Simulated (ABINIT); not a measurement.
# LiBr (Fm-3m): G0W0 with ABINIT, start to end, part 3 of 3

Aim: the G0W0 gap of LiBr (Fm-3m) on PBE, step by step.

ABINIT 10.8.3; PBE and many-body steps on it, plane waves. Known limits of the many-body steps: not at the basis limit; no spin-orbit coupling; coarse k mesh.

So far. Step 4 (Empty states on the mesh, 4×4×4 mesh, 149 bands): On this mesh the gap is 4.938 eV. Step 5 (Screening, 4×4×4 mesh, 141 bands, screening to 190.5 eV): Local fields lower ε∞ by 15 %. On a Γ-centred mesh this coarse the value itself is usually too large, while a short band sum pulls it down.

## Step 6: Self-energy, 4×4×4 mesh, 141 bands, screening to 190.5 eV

The self-energy is evaluated for the states that the input lists, and the levels follow from it, in one-shot runs by the linearised quasiparticle equation.

This step: G0W0 on PBE, plane waves, norm-conserving pseudopotentials.

Input file run.abi:

```
acell 3*1.0 Angstrom
rprim 
  0.000000000000 2.750650000000 2.750650000000
  2.750650000000 0.000000000000 2.750650000000
  2.750650000000 2.750650000000 0.000000000000
ntypat 2
znucl 3 35
natom 2
typat 1 2
xred 
  0.000000000000 0.000000000000 0.000000000000
  0.500000000000 0.500000000000 0.500000000000
pp_dirpath "pseudos"
pseudos "Li.upf, Br.upf"
ecut 33
ngkpt 4 4 4
nshiftk 1
shiftk 0 0 0
kptopt 1
chksymbreak 0
istwfk *1
occopt 1
irdwfk 1
optdriver 4
nband 141
gwcalctyp 0
ecutsigx 33
symsigma 1
nkptgw 1
kptgw 
  0.0000000000 0.0000000000 0.0000000000
bdgw 
  3 9
ecuteps 7
irdscr 1
ppmodel 1
indata_prefix "in"
outdata_prefix "out"
tmpdata_prefix "tmp"
```

Command:

```
OMP_NUM_THREADS=1 mpirun -n 4 abinit run.abi > log
```

Numbers of over 12 decimals in the logs are rounded to 6 here.

The log of the run:

```text
.Version 10.8.3 of ABINIT. v10.8.2 released Aug 2026.

 Symmetries : space group Fm -3 m (#225); Bravais cF (face-center cubic)
[... echo of the input left out ...]
== DATASET  1 ==================================================================
-   mpi_nproc: 4, omp_nthreads: 1 (-1 if OMP is not activated)

--- !DatasetInfo
iteration_state: {dtset: 1, }
dimensions: {natom: 2, nkpt: 8, mband: 141, nsppol: 1, nspinor: 1, nspden: 1, mpw: 2637, }
cutoff_energies: {ecut:  33.0, pawecutdg:  -1.0, }
electrons: {nelect:   1.00000000E+01, charge:   0.00000000E+00, occopt:   1.00000000E+00, tsmear:   1.00000000E-02, }

 SIGMA: Calculation of the GW corrections

 Based on a program developped by R.W. Godby, V. Olevano, G. Onida, and L. Reining.
 Incorporated in ABINIT by V. Olevano, G.-M. Rignanese, and M. Torrent.
.Using double precision arithmetic ; gwpc =  8

[... cell and pseudopotentials left out ...]
--------------------------------------------------------------------------------

 ==== K-mesh for the wavefunctions ====
 Number of points in the irreducible wedge :     8
[... list of points left out ...]
 Together with 48 symmetry operations and time-reversal symmetry
 yields    64 points in the full Brillouin Zone.

 ==== Q-mesh for screening function ====
 Number of points in the irreducible wedge :     8
[... list of points left out ...]
 Together with 48 symmetry operations and time-reversal symmetry
 yields    64 points in the full Brillouin Zone.

 vcoul_init : cutoff-mode = AUXILIARY_FUNCTION
 q-points for optical limit:   1
     1)      0.000010    0.000020    0.000030
 setmesh: FFT mesh size selected  =    40x   40x   40
          total number of points  =        64000

 Number of electrons calculated from density =   10.0000; Expected =   10.0000
 average of density, n =  0.035601
 r_s =    1.8857
 omega_plasma =   18.2008 [eV]

 === KS Band Gaps ===
  >>>> For spin  1
   Minimum direct gap =   4.9381 [eV], located at k-point      :   0.0000  0.0000  0.0000
   Fundamental gap    =   4.9381 [eV], Top of valence bands at :   0.0000  0.0000  0.0000
                                       Bottom of conduction at :   0.0000  0.0000  0.0000
 SIGMA fundamental parameters:
 PLASMON POLE MODEL  1
 number of plane-waves for SigmaX                 2637
 number of plane-waves for SigmaC and W            259
 number of plane-waves for wavefunctions          2637
 number of bands                                   141
 number of independent spin polarizations            1
 number of spinorial components                      1
 number of k-points in IBZ                           8
 number of q-points in IBZ                           8
 number of symmetry operations                      48
 number of k-points in BZ                           64
 number of q-points in BZ                           64
 number of frequencies for dSigma/dE                 9
 frequency step for dSigma/dE [eV]                0.25
 number of omega for Sigma on real axis              0
 max omega for Sigma on real axis  [eV]           0.00
 zcut for avoiding poles [eV]                     0.10

 EPSILON^-1 parameters (SCR file):
 dimension of the eps^-1 matrix on file            259
 dimension of the eps^-1 matrix used               259
 number of plane-waves for wavefunctions          2637
 number of bands                                   141
 number of q-points in IBZ                           8
 number of frequencies                               2
 number of real frequencies                          1
 number of imag frequencies                          1

 matrix elements of self-energy operator (all in [eV])

 Perturbative Calculation

--- !SelfEnergy_ee
iteration_state: {dtset: 1, }
kpoint     : [   0.000,    0.000,    0.000, ]
spin       : 1
KS_gap     :    4.938
QP_gap     :    7.073
Delta_QP_KS:    2.135
data: !SigmaeeData |
     Band     E0 <VxcDFT>   SigX SigC(E0)      Z dSigC/dE  Sig(E)    E-E0       E
        3   0.621 -13.199 -16.749   1.706   0.805  -0.242 -14.684  -1.485  -0.864
        4   0.621 -13.199 -16.749   1.706   0.805  -0.242 -14.684  -1.485  -0.864
        5   0.621 -13.199 -16.749   1.706   0.805  -0.242 -14.684  -1.485  -0.864
        6   5.559  -8.498  -4.276  -3.448   0.839  -0.191  -7.848   0.650   6.209
        7  11.140  -8.410  -3.721  -3.725   0.832  -0.202  -7.608   0.803  11.943
        8  11.140  -8.410  -3.721  -3.725   0.832  -0.202  -7.608   0.803  11.943
        9  11.140  -8.410  -3.721  -3.725   0.832  -0.202  -7.608   0.803  11.943

== END DATASET(S) ==============================================================
================================================================================

 -outvars: echo values of variables after computation  --------
           etotal      0.0000000000E+00
            nband         141
             nkpt           8
          spgroup         225
 [... the other variables as echoed above ...]

 Calculation completed.
```

Wall time 12 s (4 MPI ranks of Intel Xeon Platinum 8259CL at 2.50GHz (Skylake/Cascade Lake), shared host); peak memory 0.79 GiB.

Numbers from this step:

```
G0W0 gap on the points computed              : 7.073 eV
starting gap on the mesh                     : 4.938 eV
k of the valence top                         : 0, 0, 0
k of the conduction bottom                   : 0, 0, 0
Z at the valence top                         : 0.805
Z at the conduction bottom                   : 0.839
least direct G0W0 gap on the computed points : 7.073 eV
```

The gap on the mesh goes from 4.94 eV to 7.07 eV, a correction of +2.13 eV.

Limits: finite bands, cutoff and mesh; no spin-orbit coupling; coarse k mesh. v1 is the top filled band, c1 the lowest empty one. Levels before and after the correction, in eV, zero at the valence-band top of each column:

```csv
,conduction bottom,valence top
Kohn-Sham,4.94,0.00
G0W0,7.07,0.00
```

```csv
,level,energy (eV)
Kohn-Sham,Γ v3-v1,0.000
Kohn-Sham,Γ c1,4.938
Kohn-Sham,Γ c2-c4,10.519
G0W0,Γ v3-v1,0.000
G0W0,Γ c1,7.073
G0W0,Γ c2-c4,12.807
```

## Step 7: Where the time went

Times are wall times on 4 MPI ranks of Intel Xeon Platinum 8259CL at 2.50GHz (Skylake/Cascade Lake), shared host, good to a factor of about two.

```csv
step,time,share,memory (GiB)
ground state,8.6 s,10 %,0.32
bands along the symmetry lines,10 s,12 %,0.3
empty states on the mesh,33 s,38 %,1.7
screening,24 s,27 %,0.79
self-energy,12 s,14 %,0.79
```

## Step 8: Summary of results

```
PBE gap              : 4.93 eV, indirect (only 5 meV under the direct gap)
G0W0 gap on the mesh : 7.07 eV
GW settings          : 4×4×4 mesh, 141 bands, screening to 190.5 eV, Godby-Needs plasmon pole
known limits         : not at the basis limit; no spin-orbit coupling; coarse k mesh
```

In words: G0W0 moves the gap on the mesh from 4.94 eV to 7.07 eV (+2.13 eV), with Z of 0.81 and 0.84 at the edges. Local fields lower the RPA ε∞ on this mesh from 3.95 to 3.34; a Γ-centred mesh this coarse tends to raise both, most where the direct gap is narrow, while a short band sum lowers them. Only 1 of the mesh's irreducible points was corrected, so a valley elsewhere could overtake. Bands and cutoff are finite, so the gap is not at the basis limit. The miss can reach some tenths of an eV and take either sign; the mesh is an error of its own. In the G0W0 run levels were corrected at 1 k point alone, so a gap called «on the mesh» is the least over those, and an edge elsewhere would be missed. The 4×4×4 mesh is coarse for this cell, which bears on the long-range parts of exchange and screening. The many-body steps are scalar-relativistic: spin-orbit coupling is not in them.

[Paths, hosts, dates, memory and timing lines, banners, echoed tables and standing remarks are left out of the program output.]

[Logs are printed without paths, hosts, clocks, repeated set-up lines and the standing remarks that a program may print on its own settings, such as how far it seeks lower states.]

[Runs of the session that timed out or met a known fault of the program may be left out.]

[Hosts, paths, dates, database ids (printed as entryN), source tags and the programs' standing remarks are cut or masked in the printed files.]

[G0W0 gaps are taken among the corrected bands and points alone; a level outside them can change the order at an edge.]

[Where the unnamed code stands beside ABINIT at settings called matched, ABINIT's density can come from a denser mesh and the files from another edition; pairs whose starting gaps differed by over 0.03 eV were left out, so agreement reads better than it is.]
